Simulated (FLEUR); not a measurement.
# Magnetic state of TbMg from several starts

Wanted: the moments of TbMg and the energy of each order that was tried.

Method: PBE with U = 4.3 eV, J = 0.7 eV on Tb f; all-electron FLAPW, Dirac cores, scalar-relativistic bands, in FLEUR MaX-R8.1.

Report form: the programs' logs are mostly left out.

### 1. Starting point

The structure is cubic, space group Pm-3m (No. 221). The conventional cell has a = 3.778 Å, b = 3.778 Å, c = 3.778 Å, α = 90.00°, β = 90.00°, γ = 90.00°. Tb has 8 Mg at 3.27 Å nearest. Nearest to Mg lie 8 Tb at 3.27 Å. Farther neighbours are not listed.

### 2. Run 1 (ferro +)

The parallel start is the test of whether parallel moments hold. The U counters the self-interaction that shrinks the moments of a localised shell.

The file n_mmp_mat seeds the f occupations with whole cubic orbitals by Hund's first rule, so that the U acts from the first pass. inpgen writes inp.xml from crystal.txt; cutoffs, mixing, functional, smearing and local orbitals are then set in the file. The k list default-1 (kpts.xml, not shown) is a Γ-centred 6×6×6 mesh; where the ranks do not divide the number of points, some are split in two of half the weight.

Input file inp.xml:

```
<?xml version="1.0" encoding="UTF-8" standalone="no"?>
<fleurInput fleurInputVersion="0.39">
   <comment>
      TbMg
   </comment>
   <calculationSetup>
      <cutoffs Kmax="3.6" Gmax="10.8" GmaxXC="10.8" numbands="0"/>
      <scfLoop itmax="130" minDistance="0.0001" maxIterBroyd="15" imix="Anderson" alpha="0.05" precondParam="0.0" spinf="2.0" sdNocoIR="T"/>
      <coreElectrons ctail="T" frcor="F" kcrel="0" coretail_lmax="0"/>
      <xcFunctional name="pbe" relativisticCorrections="F"/>
      <magnetism jspins="2"/>
      <soc l_soc="F" theta="0.0" phi="0.0" spav="F"/>
      <expertModes spex="0" secvar="F"/>
      <geometryOptimization l_f="F" forcealpha="1.0" forcemix="BFGS" epsdisp="0.00001" epsforce="0.00001"/>
      <ldaU l_linMix="F" mixParam="0.05" spinf="1.0"/>
   </calculationSetup>
   <cell>
      <bzIntegration valenceElectrons="29.0" mode="hist" fermiSmearingEnergy="0.00183747">
         <kPointListSelection listName="default-1"/>
         <xi:include xmlns:xi="http://www.w3.org/2001/XInclude" href="kpts.xml"> </xi:include>
      </bzIntegration>
      <xi:include xmlns:xi="http://www.w3.org/2001/XInclude" href="sym.xml"> </xi:include>
      <bulkLattice scale="1.0">
         <bravaisMatrix>
            <row-1>    7.1393852987387998     0.0000000000000000     0.0000000000000000</row-1>
            <row-2>    0.0000000000000000     7.1393852987387998     0.0000000000000000</row-2>
            <row-3>    0.0000000000000000     0.0000000000000000     7.1393852987387998</row-3>
         </bravaisMatrix>
      </bulkLattice>
   </cell>
   <atomSpecies>
      <species name="Terbium (T6.001" element="Tb" atomicNumber="65">
         <mtSphere radius="2.8" gridPoints="925" logIncrement="0.014"/>
         <atomicCutoffs lmax="10" lnonsphr="8"/>
         <electronConfig flipSpins="F">
            <coreConfig>(1s1/2) (2s1/2) (2p1/2) (2p3/2) (3s1/2) (3p1/2) (3p3/2) (4s1/2) (3d3/2) (3d5/2) (4p1/2) (4p3/2) (4d3/2) (4d5/2)</coreConfig>
            <valenceConfig>(5s1/2) (5p1/2) (5p3/2) (6s1/2) (4f5/2) (4f7/2)</valenceConfig>
            <stateOccupation state="(4f5/2)" spinUp="3.0" spinDown="0.8571428571429"/>
            <stateOccupation state="(4f7/2)" spinUp="4.0" spinDown="1.1428571428571"/>
         </electronConfig>
         <energyParameters s="6" p="6" d="5" f="4"/>
         <ldaU l="3" U="4.3" J="0.7" l_amf="F"/>
         <lo type="SCLO" l="0" n="5" eDeriv="0"/>
         <lo type="SCLO" l="1" n="5" eDeriv="0"/>
      </species>
      <species name="Magnesium (Mg)" element="Mg" atomicNumber="12">
         <mtSphere radius="2.8" gridPoints="925" logIncrement="0.013"/>
         <atomicCutoffs lmax="10" lnonsphr="8"/>
         <electronConfig flipSpins="F">
            <coreConfig>(1s1/2)</coreConfig>
            <valenceConfig>(2s1/2) (2p1/2) (2p3/2) (3s1/2)</valenceConfig>
         </electronConfig>
         <energyParameters s="3" p="3" d="3" f="4"/>
         <lo type="SCLO" l="0" n="2" eDeriv="0"/>
         <lo type="SCLO" l="1" n="2" eDeriv="0"/>
      </species>
   </atomSpecies>
   <atomGroups>
      <atomGroup species="Terbium (T6.001">
         <relPos label="                   1">1.000/2.000 1.000/2.000 1.000/2.000</relPos>
         <force calculate="T" relaxXYZ="TTT"/>
      </atomGroup>
      <atomGroup species="Magnesium (Mg)">
         <relPos label="                   2">.0000000000 .0000000000 .0000000000</relPos>
         <force calculate="T" relaxXYZ="TTT"/>
      </atomGroup>
   </atomGroups>
   <output dos="F" band="F" slice="F">
      <bandDOS minEnergy="-.5*Htr" maxEnergy="0.5*Htr" sigma="0.015" storeEVData="T"/>
      <plotting iplot="0" polar="F">
         <plot TwoD="T" vec1="  1.0  0.0  0.0" vec2="  0.0  1.0  0.0" vec3="  0.0  0.0  1.0" zero="  0.0  0.0  0.0" file="plot"/>
      </plotting>
      <moessbauerParams electricFieldGradient="F" isomerShift="F" coreHyperfine="F" valenceHyperfine="F"/>
   </output>
</fleurInput>
```

Input file crystal.txt:

```
TbMg
&input film=F cartesian=F /
3.77800000000  0.00000000000  0.00000000000
0.00000000000  3.77800000000  0.00000000000
0.00000000000  0.00000000000  3.77800000000
1.8897261246
1.0 1.0 1.0

2
65 0.50000000000  0.50000000000  0.50000000000 : 6.001
12 0.00000000000  0.00000000000  0.00000000000

&kpt div1=6 div2=6 div3=6 gamma=T /
```

Started as:

```sh
$ OMP_NUM_THREADS=1 inpgen -f crystal.txt > inpgen.log  # inp.xml is then edited as shown
$ OMP_NUM_THREADS=1 mpirun -n 4 fleur_MPI > fleur.log
```

Wall time 27 s (4 MPI ranks of Intel Xeon Platinum 8375C at 2.90GHz (Ice Lake), shared host); peak memory 0.28 GiB; 1.8 min of CPU time.

Numbers from this step:

```
free energy                                                       : -324344.6027 eV
program's band gap on this mesh (in a metal only a level spacing) : 0.003544 eV
magnetization                                                     : 6.756 μB
final state                                                       : ferromagnetic
largest moment                                                    : 6.328 μB
```

After 35 cycles the largest moment stands at 6.33 μB.

### 3. Run 2 (antiferro q=(1/2,1/2,1/2) +-)

Another pattern of signs weighs the neighbour shells otherwise.

This order needs a doubled cell of 4 atoms. The mesh is halved along the doubled vector, so that both cells sample the same points. The k list default-1 (kpts.xml, not shown) is a Γ-centred 3×6×6 mesh.

Changes to inp.xml since step 2:

```diff
@@ -17,3 +17,3 @@
    <cell>
-      <bzIntegration valenceElectrons="29.0" mode="hist" fermiSmearingEnergy="0.00183747">
+      <bzIntegration valenceElectrons="58.0" mode="hist" fermiSmearingEnergy="0.00183747">
          <kPointListSelection listName="default-1"/>
@@ -24,5 +24,5 @@
          <bravaisMatrix>
-            <row-1>    7.1393852987387998     0.0000000000000000     0.0000000000000000</row-1>
-            <row-2>    0.0000000000000000     7.1393852987387998     0.0000000000000000</row-2>
-            <row-3>    0.0000000000000000     0.0000000000000000     7.1393852987387998</row-3>
+            <row-1>   14.2787705974775996     0.0000000000000000     0.0000000000000000</row-1>
+            <row-2>    7.1393852987387998     7.1393852987387998     0.0000000000000000</row-2>
+            <row-3>    7.1393852987387998     0.0000000000000000     7.1393852987387998</row-3>
          </bravaisMatrix>
@@ -39,2 +39,16 @@
             <stateOccupation state="(4f7/2)" spinUp="4.0" spinDown="1.1428571428571"/>
+         </electronConfig>
+         <energyParameters s="6" p="6" d="5" f="4"/>
+         <ldaU l="3" U="4.3" J="0.7" l_amf="F"/>
+         <lo type="SCLO" l="0" n="5" eDeriv="0"/>
+         <lo type="SCLO" l="1" n="5" eDeriv="0"/>
+      </species>
+      <species name="Terbium (T-6.001" element="Tb" atomicNumber="65">
+         <mtSphere radius="2.8" gridPoints="925" logIncrement="0.014"/>
+         <atomicCutoffs lmax="10" lnonsphr="8"/>
+         <electronConfig flipSpins="F">
+            <coreConfig>(1s1/2) (2s1/2) (2p1/2) (2p3/2) (3s1/2) (3p1/2) (3p3/2) (4s1/2) (3d3/2) (3d5/2) (4p1/2) (4p3/2) (4d3/2) (4d5/2)</coreConfig>
+            <valenceConfig>(5s1/2) (5p1/2) (5p3/2) (6s1/2) (4f5/2) (4f7/2)</valenceConfig>
+            <stateOccupation state="(4f5/2)" spinUp="0.8571428571429" spinDown="3.0"/>
+            <stateOccupation state="(4f7/2)" spinUp="1.1428571428571" spinDown="4.0"/>
          </electronConfig>
@@ -62,4 +76,9 @@
       </atomGroup>
+      <atomGroup species="Terbium (T-6.001">
+         <relPos label="                   2">.0000000000 1.000/2.000 1.000/2.000</relPos>
+         <force calculate="T" relaxXYZ="TTT"/>
+      </atomGroup>
       <atomGroup species="Magnesium (Mg)">
-         <relPos label="                   2">.0000000000 .0000000000 .0000000000</relPos>
+         <relPos label="                   3">-1.000/4.000 .0000000000 .0000000000</relPos>
+         <relPos label="                   4">1.000/4.000 .0000000000 .0000000000</relPos>
          <force calculate="T" relaxXYZ="TTT"/>
```

Input file crystal.txt:

```
TbMg
&input film=F cartesian=F /
7.55600000000  0.00000000000  0.00000000000
3.77800000000  3.77800000000  0.00000000000
3.77800000000  0.00000000000  3.77800000000
1.8897261246
1.0 1.0 1.0

4
65 0.75000000000  0.50000000000  0.50000000000 : 6.001
65 0.25000000000  0.50000000000  0.50000000000 : -6.001
12 0.00000000000  0.00000000000  0.00000000000
12 0.50000000000  0.00000000000  0.00000000000

&kpt div1=3 div2=6 div3=6 gamma=T /
```

Wall time 76 s (4 MPI ranks); peak memory 0.39 GiB; 5.1 min of CPU time.

Spin moment in the muffin-tin sphere by atom:

| atom | spin moment in the muffin-tin sphere (μB) |
| --- | --- |
| Tb1 | 6.17 |
| Tb2 | -6.17 |
| Mg3 | 0.00 |
| Mg4 | 0.00 |

Numbers from this step:

```
free energy                                                       : -648689.1053 eV
program's band gap on this mesh (in a metal only a level spacing) : 0.1378 eV
magnetization                                                     : 0 μB
final state                                                       : antiferromagnetic
```

It lies 50.1 meV a seeded atom over the first start, and its largest moment is 6.17 μB against 6.33 μB.

### 4. Order 3, typed as antiferro q=(0,1/2,1/2) +-

The cell is doubled to 4 atoms to hold this order. The mesh is halved along the doubled vector, so that both cells sample the same points. The k list default-1 (kpts.xml, not shown) is a Γ-centred 6×3×6 mesh.

Changes to inp.xml since step 3:

```diff
@@ -24,5 +24,5 @@
          <bravaisMatrix>
-            <row-1>   14.2787705974775996     0.0000000000000000     0.0000000000000000</row-1>
-            <row-2>    7.1393852987387998     7.1393852987387998     0.0000000000000000</row-2>
-            <row-3>    7.1393852987387998     0.0000000000000000     7.1393852987387998</row-3>
+            <row-1>    7.1393852987387998     0.0000000000000000     0.0000000000000000</row-1>
+            <row-2>    0.0000000000000000    14.2787705974775996     0.0000000000000000</row-2>
+            <row-3>    0.0000000000000000     7.1393852987387998     7.1393852987387998</row-3>
          </bravaisMatrix>
@@ -73,3 +73,3 @@
       <atomGroup species="Terbium (T6.001">
-         <relPos label="                   1">1.000/2.000 1.000/2.000 1.000/2.000</relPos>
+         <relPos label="                   1">1.000/2.000 .0000000000 1.000/2.000</relPos>
          <force calculate="T" relaxXYZ="TTT"/>
@@ -77,3 +77,3 @@
       <atomGroup species="Terbium (T-6.001">
-         <relPos label="                   2">.0000000000 1.000/2.000 1.000/2.000</relPos>
+         <relPos label="                   2">1.000/2.000 1.000/2.000 1.000/2.000</relPos>
          <force calculate="T" relaxXYZ="TTT"/>
@@ -81,4 +81,4 @@
       <atomGroup species="Magnesium (Mg)">
-         <relPos label="                   3">-1.000/4.000 .0000000000 .0000000000</relPos>
-         <relPos label="                   4">1.000/4.000 .0000000000 .0000000000</relPos>
+         <relPos label="                   3">.0000000000 .0000000000 .0000000000</relPos>
+         <relPos label="                   4">.0000000000 1.000/2.000 .0000000000</relPos>
          <force calculate="T" relaxXYZ="TTT"/>
```

Input file crystal.txt:

```
TbMg
&input film=F cartesian=F /
3.77800000000  0.00000000000  0.00000000000
0.00000000000  7.55600000000  0.00000000000
0.00000000000  3.77800000000  3.77800000000
1.8897261246
1.0 1.0 1.0

4
65 0.50000000000  0.00000000000  0.50000000000 : 6.001
65 0.50000000000  0.50000000000  0.50000000000 : -6.001
12 0.00000000000  0.00000000000  0.00000000000
12 0.00000000000  0.50000000000  0.00000000000

&kpt div1=6 div2=3 div3=6 gamma=T /
```

It took 2.1 min on 4 MPI ranks; peak memory 0.45 GiB.

Spin moment in the muffin-tin sphere by atom:

| atom | spin moment in the muffin-tin sphere (μB) |
| --- | --- |
| Tb1 | 6.26 |
| Tb2 | -6.26 |
| Mg3 | 0.00 |
| Mg4 | 0.00 |

This step gave:

```yaml
free_energy: -648689.1402 eV
program_s_band_gap_on_this_mesh_in_a_metal_only_a_level_spacing: 3.30e-5 eV
magnetization: 0 μB
final_state: antiferromagnetic
```

It lies 32.7 meV a seeded atom over the first start, and its largest moment is 6.26 μB against 6.33 μB.

### 5. The states side by side

Free energies are divided by the number of seeded atoms, so that cells of unlike size compare. Wavevectors q in the names are fractions of the primitive cell's reciprocal vectors.

Orders:

| start | final state | typed order kept | energy over the lowest (meV a seeded atom) | largest sphere moment (μB) | net moment (μB a primitive cell) | mesh matched | CPU time (s) |
| --- | --- | --- | --- | --- | --- | --- | --- |
| ferro + | ferromagnetic | yes | 0 | 6.328 | 6.756 | yes | 105.6 |
| antiferro q=(1/2,1/2,1/2) +- | antiferromagnetic | yes | 50.08 | 6.172 | 0 | yes | 303.6 |
| antiferro q=(0,1/2,1/2) +- | antiferromagnetic | yes | 32.66 | 6.264 | 0 | yes | 507.5 |

### 6. Spin–orbit coupling, moments along [001]

Spin–orbit coupling ties the spins to the lattice and lets orbital moments form.

A new self-consistent run of the start ferro +, with the moments along z. Here n_mmp_mat seeds f states of whole m by Hund's three rules. The k list default-1 (kpts.xml, not shown) is a Γ-centred 6×6×6 mesh.

Changes to inp.xml since step 2:

```diff
@@ -6,3 +6,3 @@
    <calculationSetup>
-      <cutoffs Kmax="3.6" Gmax="10.8" GmaxXC="10.8" numbands="0"/>
+      <cutoffs Kmax="3.6" Gmax="10.8" GmaxXC="10.8" numbands="69"/>
       <scfLoop itmax="130" minDistance="0.0001" maxIterBroyd="15" imix="Anderson" alpha="0.05" precondParam="0.0" spinf="2.0" sdNocoIR="T"/>
@@ -11,3 +11,3 @@
       <magnetism jspins="2"/>
-      <soc l_soc="F" theta="0.0" phi="0.0" spav="F"/>
+      <soc l_soc="T" theta="0.0" phi="0.0" spav="F"/>
       <expertModes spex="0" secvar="F"/>
```

Changes to crystal.txt since step 2:

```diff
@@ -12,2 +12,3 @@
 
+&soc 0.0000000 0.0000000 /
 &kpt div1=6 div2=6 div3=6 gamma=T /
```

Run time: 1.7 min. Hardware: 4 MPI ranks; peak memory 0.38 GiB.

Read from the output:

```yaml
free_energy: -324344.6513 eV
program_s_band_gap_on_this_mesh_in_a_metal_only_a_level_spacing: 0 eV
magnetization: 6.299 μB
final_state: ferromagnetic
largest_moment: 5.962 μB
orbital_moment_along_the_spin: 3.166 μB
```

Orbital moment in the sphere, along the spin axis by atom:

| atom | orbital moment in the sphere, along the spin axis (μB) |
| --- | --- |
| Tb1 | 3.17 |
| Mg2 | 0.00 |

### 7. Outcome

```
lowest state found                                                          : ferromagnetic (typed ferro +)
largest site spin moment                                                    : 6.33 μB
next finished state                                                         : antiferromagnetic, 32.7 meV a seeded atom higher
orbital moment on the atom of largest spin, along its spin (spin–orbit run) : 3.17 μB
spin plus orbital moment                                                    : Tb 9.13 μB
```

**Reading.** The lowest state found is ferromagnetic, reached from the start ferro +, with moments up to 6.33 μB. The next finished state costs 33 meV a seeded atom. The orbital moment is parallel to the spin, as Hund's third rule has it for a shell over half filled. The f shell was seeded by Hund's rules, so the run need not end in the lowest state; crystal-field states that mix several m can carry less. This is the lowest of 3 finished starts, no proof of the ground state. Open f shells have many stationary orbital fillings, so the state need not be the lowest, and spin-only moments miss the orbital part. Under a U the differences between the orders can hold more than exchange, though the occupations look alike.

[Logs and program files are shortened in this print: banners, set-up blocks, solver, clock and traceback lines can be left out without a mark of their own.]

[Logs are printed without paths, hosts, clocks, repeated set-up lines and the standing remarks that a program may print on its own settings, such as how far it seeks lower states.]

[Hosts, paths, dates, database ids (printed as entryN), source tags and the programs' standing remarks are cut or masked in the printed files.]

[Where a cell is said to come from a database of computed structures, the database is the Materials Project.]
